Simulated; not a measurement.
# V_O (site 1) (0) in a 28-atom cell of Ba2ZrO4 (I4/mmm), part 2 of 3

One charge state (0) of a vacancy in Ba2ZrO4 (I4/mmm), run in a cell of 28 host atoms with 1 O taken out.

Plane-wave PAW DFT, PBEsol; relaxation and single points of a defect supercell.

So far: Set-up; Relaxation, PBEsol.

**3. Single point on the relaxed structure**

Level of this step: plane-wave PAW DFT, PBEsol; single point of a neutral defect supercell on the structure relaxed with PBEsol; PAW set soft_1.

This run also reports how far each state near the gap is spread.

q0.point/input.yaml reads:

```yaml
crystal:
  checkpoint: "../q0.relax.run"
  host: checkpoint
basis:
  ecutwfc: 420
  xc_grid: 2
hamiltonian:
  xc: pbesol
  pseudopotentials: { kind: paw, paw: { folder: soft_1 }, xc_functional: pbe }
kpoints:
  mp_grid: { grid: [2, 2, 2], shift: [0.5, 0.5, 0.5] }
scf:
  occupations: { method: fixed }
  max_iter: 80
output:
  forces: true
  eigenvalues: true
  charged_corrections:
    epsilon: [4.51, 4.51, 4.67]
    static_epsilon: [57.83, 57.83, 21.31]
    defect_position: [0.420854, 0.420854, 0.683417]
  eigenstates: { localisation: true }
  populations: true
  band_densities: [{ bands: [v1, v1] }, { bands: [c1, c1] }]
  write_density: true
  write_potential: true
  volumetric_format: npy
checkpoint:
  read: "../q0.relax.run"
  write: "../q0.point.run"
  compress: false
  write_wavefunctions: false
  write_every: 100000
```

The run is started by

```
> dft run input.yaml --threads 4 --pin off --max-ram 15073MiB --backend cpu --events-out ev --progress --plain --runs-dir out
```

Numbers of over 12 decimals in the logs are rounded to 6 here.

Output:

```text
[...]
crystal.checkpoint: the structure is that of <dir>, a `relax` run, at its step 5: its result, under pbesol at a charge of 0 e; 27 atoms read, 0 with a starting moment; crystal.structure_sha256 for this input is
[...]
Crystal: 27 atoms, lattice volume = 463.863 Å³
Basis set: ecut = 420 eV, 9053 PW (Γ), exchange–correlation on 120×120×100 points (8 copies of the dense FFT grid, shifted against one another)
Bands: 136, of which v1, the nominal top of the filled ones, is band 109 counted from 1 (108 counted from 0)
Symmetry: 1 space group operations
[...]
k-points: 4 of 8 (time reversal used)
[...]
SCF iter   1: F=—  HF=-71873.826429 eV  |F-HF|=—  |Δ(HF+E_count)|=         —  Δρ=2.89e-6  dr2=3.70e-8  ethr=5.37e-11  ⟨swp⟩=3.0  Hψ=1347  notcnv=0
[...]
SCF iter   2: F=-71873.826429 eV  HF=-71873.826429 eV  |F-HF|=1.88e-9  |Δ(HF+E_count)|=   3.29e-9  Δρ=1.22e-6  dr2=7.56e-9  ethr=1.70e-11  ⟨swp⟩=8.0  Hψ=2878  notcnv=0
SCF 1 converged in 2 iterations: F = -71873.826429 eV  dr2 = 7.56e-9
[...]
SCF converged after 2 iterations
Free energy (F): -71873.826429 eV
[...]
Internal energy: -71873.826429 eV  (E = F + TS)
E sigma→0 (E₀):  -71873.826429 eV
Fermi energy:    12.111557 eV
[...]
--- Forces (eV/Å), atoms counted from 1 ---
  atom   1  Ba    -0.00747576     0.00579969     0.00674439
  atom   2  Ba     0.00632608    -0.00548312    -0.00018294
  [... 5 atoms left out ...]
  atom   8  Ba    -0.00323070     0.00086286    -0.00351776
  [... 3 atoms left out ...]
  atom  12  O      0.00347908    -0.01396831     0.00254705
  [... 2 atoms left out ...]
  atom  15  Ba     0.00037709     0.00368639    -0.00273564
  [... 4 atoms left out ...]
  atom  20  O      0.00742763    -0.00021529     0.00024220
  [... 1 atom left out ...]
  atom  22  Ba     0.00409274    -0.00382327     0.00035988
  atom  23  Zr    -0.00544964     0.00425944     0.00981393
  [... 2 atoms left out ...]
  atom  26  O      0.00799386     0.00286164    -0.00720349
  atom  27  O     -0.00293750    -0.00664290    -0.00659923
  max |Σ_I F_I| component: 5.99e-6 eV/Å
--- Band table (eV) ---
[...]
[... further k-points left out ...]
--- Löwdin populations: 27 sites ---
  site symbol       q [e]
     0     Ba      8.4503
     1     Ba      8.3162
  [... 5 atoms left out ...]
     7     Ba      8.3147
  [... 3 atoms left out ...]
    11      O      6.8803
  [... 2 atoms left out ...]
    14     Ba      8.3149
  [... 4 atoms left out ...]
    19      O      6.8802
  [... 1 atom left out ...]
    21     Ba      8.3146
    22     Zr     11.0727
  [... 2 atoms left out ...]
    25      O      6.8712
    26      O      6.8711
  spilling = 0.015118 (of n_electrons = 218.000000)
--- Band densities, each state counted as filled ---
  window                                       electrons  max residual (eV)  cut levels
  bands: [v1, v1]                               2.000000             3.3e-9           0
  bands: [c1, c1]                               2.000000             3.8e-5           0
```

Run time: 4.6 s. Hardware: 4 threads of AMD EPYC 9R14 (Zen 4), shared host; peak memory 1.4 GiB; 17 s of CPU time.

States next to the filling edge at the first k-point, on the run's own zero (eigenstates.tsv). The participation number counts the atoms that a state is spread over, of 27; bands count from 0.

```
spin  band  energy (eV)  occupation  participation  largest share on  share
both   103        8.456        2.00           11.1               O10   0.13
both   104        8.546        2.00            6.4               O11   0.21
both   105        8.602        2.00            8.9               O18   0.16
both   106        8.759        2.00            8.3                O4   0.22
both   107        8.805        2.00           10.2               O18   0.15
both   108       12.112        2.00            9.4              Zr23   0.19
both   109       12.587        0.00           11.3               Zr3   0.15
both   110       12.820        0.00           21.0              Ba22   0.07
both   111       13.116        0.00           19.3              Zr16   0.10
both   112       13.122        0.00           15.1              Zr23   0.17
both   113       13.283        0.00           14.5               Zr3   0.18
```

Under PBEsol at the first k-point of a 2×2×2 shifted mesh, the highest filled state is spread over 9 of 27 atoms, and the lowest empty one, 0.48 eV above it, is spread over 11 of 27 atoms.

Löwdin populations of the atoms near the centre, and their excess over far atoms of the same element, which can also hold differences between inequivalent host sites (the log counts sites from 0):

```
atom  distance from the centre (Å)  electrons  excess
Zr23                          2.22     11.073   0.193
 Ba1                          2.67      8.450   0.214
 O27                          2.93      6.871  -0.098
 O26                          2.94      6.871  -0.098
 O12                          2.97      6.880  -0.089
 O20                          2.97      6.880  -0.089
Ba22                          2.98      8.315   0.078
 Ba8                          2.98      8.315   0.078
```

Smooth density of the highest filled band in the ab plane at fractional z = 0.683, through the centre, with atoms of Ba and O within 0.45 Å of it.

Ten steps, logarithmic in the rise over the least value, from '0' (0.000 Å⁻³) to '9' (0.090 Å⁻³), each cell a mean:
```
32221000011000012223676
41111000011000011114787
32221000011000012223676
23432000000000023432343
34552010000001125543212
45652330111013335654212
45543541344214544553212
22235523555533554332111
01355436777764455310000
01343367888876434310000
00013688999987631100000
00135789999998752000000
00246789999998764100011
00246789999998764200111
00135789999998753100000
00014688999988631000000
01332478888886423310000
01355346777764355300000
22245524566533553222111
34444531344314534453212
45642330122103324654212
35552110000001125553212
23432000000000024432343
```
Columns run along a (8.3 Å), rows up along b (8.3 Å). Atoms in or near the plane, at fractional coordinates: Ba at (0.17, 0.17), Ba at (0.17, 0.68), O at (0.42, 0.92), Ba at (0.68, 0.17), O at (0.92, 0.42), Ba at (0.68, 0.68), O at (0.92, 0.92).

Smooth density of the lowest empty band in the ab plane at fractional z = 0.683, through the centre, with atoms of Ba and O within 0.45 Å of it.

Ten steps, logarithmic in the rise over the least value, from '0' (0.04 × 1e-3 Å⁻³) to '9' (4.00 × 1e-3 Å⁻³), each cell a mean:
```
54322345677644311345898
53211113799631100126999
54322344687544311345898
56643566554566634665565
67765787522578756876424
68876787411578867886313
46777764322257777764201
35677753444446777653101
67777777666778877876303
68876888877889867886414
67744788888898745776434
55434788888888742555566
42125788888887642124797
42135678888887642125798
55434688888888643455677
67644788888888734776435
68865788888889756886414
67777787777778777776323
45677754555556777654222
46777764333346777764322
67776786422478867886423
67765787532578756876434
66644666544567644665555
```
Columns run along a (8.3 Å), rows up along b (8.3 Å). Atoms in or near the plane, at fractional coordinates: Ba at (0.17, 0.17), Ba at (0.17, 0.68), O at (0.42, 0.92), Ba at (0.68, 0.17), O at (0.92, 0.42), Ba at (0.68, 0.68), O at (0.92, 0.92).

Electrostatic potential energy in the ab plane at fractional z = 0.683, through the centre, with atoms of Ba and O within 0.45 Å of it. With pseudopotentials it is smooth inside the atoms' cores, unlike the true potential.

Ten even steps from '0' (-50 eV) to '9' (16 eV), each cell a mean:
```
89999999634799999998534
89999999522599999997323
89999999634799999998534
99988899988999888999878
98766789999998766789999
97522478999986422579999
86200158999984100268999
85100058999974000268999
86310268999985201378999
98644579999987544689999
99877899999998877899999
99999999999999999999767
89999999999999999998424
89999999999999999998323
99999999999999999999656
99888899999999888899999
98755689999998655789999
87311368999986211478999
85100158999974000268999
86200158999974100268999
87421368999986312479999
98765689999998656789999
99888899988999888899989
```
Columns run along a (8.3 Å; values clipped at the 3rd and 97th percentile), rows up along b (8.3 Å). Atoms in or near the plane, at fractional coordinates: Ba at (0.17, 0.17), Ba at (0.17, 0.68), O at (0.42, 0.92), Ba at (0.68, 0.17), O at (0.92, 0.42), Ba at (0.68, 0.68), O at (0.92, 0.92).

**4. Single point**

q0.s0/input.yaml reads:

```yaml
crystal:
  checkpoint: "../q0.relax.run"
  host: checkpoint
basis:
  ecutwfc: 420
  xc_grid: 2
  precision: f64
hamiltonian:
  xc: pbesol
  pseudopotentials: { kind: paw, paw: { folder: soft_1 }, xc_functional: pbe }
kpoints:
  mp_grid: { grid: [2, 2, 2], shift: [0.5, 0.5, 0.5] }
scf:
  occupations: { method: fixed }
  max_iter: 80
output:
  forces: true
  eigenvalues: true
  charged_corrections:
    epsilon: [4.51, 4.51, 4.67]
    static_epsilon: [57.83, 57.83, 21.31]
    defect_position: [0.420854, 0.420854, 0.683417]
checkpoint:
  write: "../q0.s0.run"
  compress: false
  write_wavefunctions: false
  write_every: 100000
```

Output:

```text
[...]
Crystal: 27 atoms, lattice volume = 463.863 Å³
Basis set: ecut = 420 eV, 9053 PW (Γ), exchange–correlation on 120×120×100 points (8 copies of the dense FFT grid, shifted against one another)
Bands: 136, of which v1, the nominal top of the filled ones, is band 109 counted from 1 (108 counted from 0)
Symmetry: 1 space group operations
[...]
k-points: 4 of 8 (time reversal used)
[...]
SCF iter   1: F=—  HF=-71880.139936 eV  |F-HF|=—  |Δ(HF+E_count)|=         —  Δρ=7.95e-2  dr2=3.14e1  ethr=3.10e-3  ⟨swp⟩=5.0  Hψ=1957  notcnv=0  defer=100
[...]
SCF iter   3: F=—  HF=-71873.941735 eV  |F-HF|=—  |Δ(HF+E_count)|=   7.89e-1  Δρ=1.45e-2  dr2=1.46e0  ethr=2.81e-3  ⟨swp⟩=2.0  Hψ=783  notcnv=0  defer=55
[...]
SCF converged after 12 iterations
Free energy (F): -71873.826429 eV
[...]
Internal energy: -71873.826429 eV  (E = F + TS)
E sigma→0 (E₀):  -71873.826429 eV
Fermi energy:    12.111556 eV
[...]
--- Forces (eV/Å), atoms counted from 1 ---
  atom   1  Ba    -0.00748279     0.00580581     0.00674536
  atom   2  Ba     0.00634314    -0.00548438    -0.00017315
  [... 5 atoms left out ...]
  atom   8  Ba    -0.00323637     0.00083356    -0.00347567
  [... 3 atoms left out ...]
  atom  12  O      0.00347905    -0.01397183     0.00254755
  [... 2 atoms left out ...]
  atom  15  Ba     0.00040098     0.00368051    -0.00270923
  [... 4 atoms left out ...]
  atom  20  O      0.00742992    -0.00021578     0.00024275
  [... 1 atom left out ...]
  atom  22  Ba     0.00407633    -0.00379942     0.00041931
  atom  23  Zr    -0.00545039     0.00426144     0.00980606
  [... 2 atoms left out ...]
  atom  26  O      0.00799582     0.00286488    -0.00720136
  atom  27  O     -0.00294137    -0.00664505    -0.00659750
  max |Σ_I F_I| component: 5.22e-6 eV/Å
--- Band table (eV) ---
[...]
[... further k-points left out ...]
```

The job ended after 12 s (4 threads; peak memory 1.2 GiB).

At this level the gap is 0.45 eV on the k-mesh of the self-consistent run, which can miss the band edges.

**5. Single point on the relaxed structure**

q0.s1/input.yaml, as its differences from q0.s0/input.yaml of step 4:

```diff
@@ -5,4 +5,3 @@
   ecutwfc: 420
-  xc_grid: 2
-  precision: f64
+  xc_grid: 3
 hamiltonian:
@@ -23,3 +22,3 @@
 checkpoint:
-  write: "../q0.s0.run"
+  write: "../q0.s1.run"
   compress: false
```

Output:

```text
[...]
Crystal: 27 atoms, lattice volume = 463.863 Å³
Basis set: ecut = 420 eV, 9053 PW (Γ), exchange–correlation on 180×180×150 points (27 copies of the dense FFT grid, shifted against one another)
Bands: 136, of which v1, the nominal top of the filled ones, is band 109 counted from 1 (108 counted from 0)
Symmetry: 1 space group operations
[...]
k-points: 4 of 8 (time reversal used)
[...]
SCF iter   1: F=—  HF=-71880.139627 eV  |F-HF|=—  |Δ(HF+E_count)|=         —  Δρ=7.95e-2  dr2=3.14e1  ethr=3.10e-3  ⟨swp⟩=5.0  Hψ=1957  notcnv=0  defer=100
[...]
SCF iter  12: F=-71873.826452 eV  HF=-71873.826452 eV  |F-HF|=3.57e-9  |Δ(HF+E_count)|=   5.02e-8  Δρ=2.45e-6  dr2=2.34e-8  ethr=4.59e-11  ⟨swp⟩=12.8  Hψ=2828  notcnv=0
SCF 1 converged in 12 iterations: F = -71873.826452 eV  dr2 = 2.34e-8
[...]
SCF converged after 12 iterations
Free energy (F): -71873.826452 eV
[...]
Internal energy: -71873.826452 eV  (E = F + TS)
E sigma→0 (E₀):  -71873.826452 eV
Fermi energy:    12.111556 eV
[...]
--- Forces (eV/Å), atoms counted from 1 ---
  atom   1  Ba    -0.00748352     0.00580661     0.00674630
  atom   2  Ba     0.00634513    -0.00548604    -0.00017462
  [... 5 atoms left out ...]
  atom   8  Ba    -0.00323759     0.00083214    -0.00347677
  [... 3 atoms left out ...]
  atom  12  O      0.00347946    -0.01397251     0.00254765
  [... 2 atoms left out ...]
  atom  15  Ba     0.00040247     0.00368183    -0.00271016
  [... 4 atoms left out ...]
  atom  20  O      0.00743063    -0.00021605     0.00024274
  [... 1 atom left out ...]
  atom  22  Ba     0.00407537    -0.00379836     0.00041830
  atom  23  Zr    -0.00545097     0.00426219     0.00980034
  [... 2 atoms left out ...]
  atom  26  O      0.00799590     0.00286597    -0.00720125
  atom  27  O     -0.00294251    -0.00664519    -0.00659730
  max |Σ_I F_I| component: 6.79e-6 eV/Å
--- Band table (eV) ---
[...]
[... further k-points left out ...]
```

Elapsed: 7.9 s, on 4 threads; peak memory 1.6 GiB.

(Part 2 of 3 ends here.)

[Logs are printed without paths, hosts, clocks, repeated set-up lines and the standing remarks that a program may print on its own settings, such as how far it seeks lower states.]

[Hosts, paths, dates, database ids (printed as entryN), source tags and the programs' standing remarks are cut or masked in the printed files.]

[A defect's name tells the site on which it was built; relaxed atoms can leave that site.]

[For some hosts the program warned that the k-mesh of the response run may be too coarse for force constants and the static dielectric constant; such warnings are not shown here.]
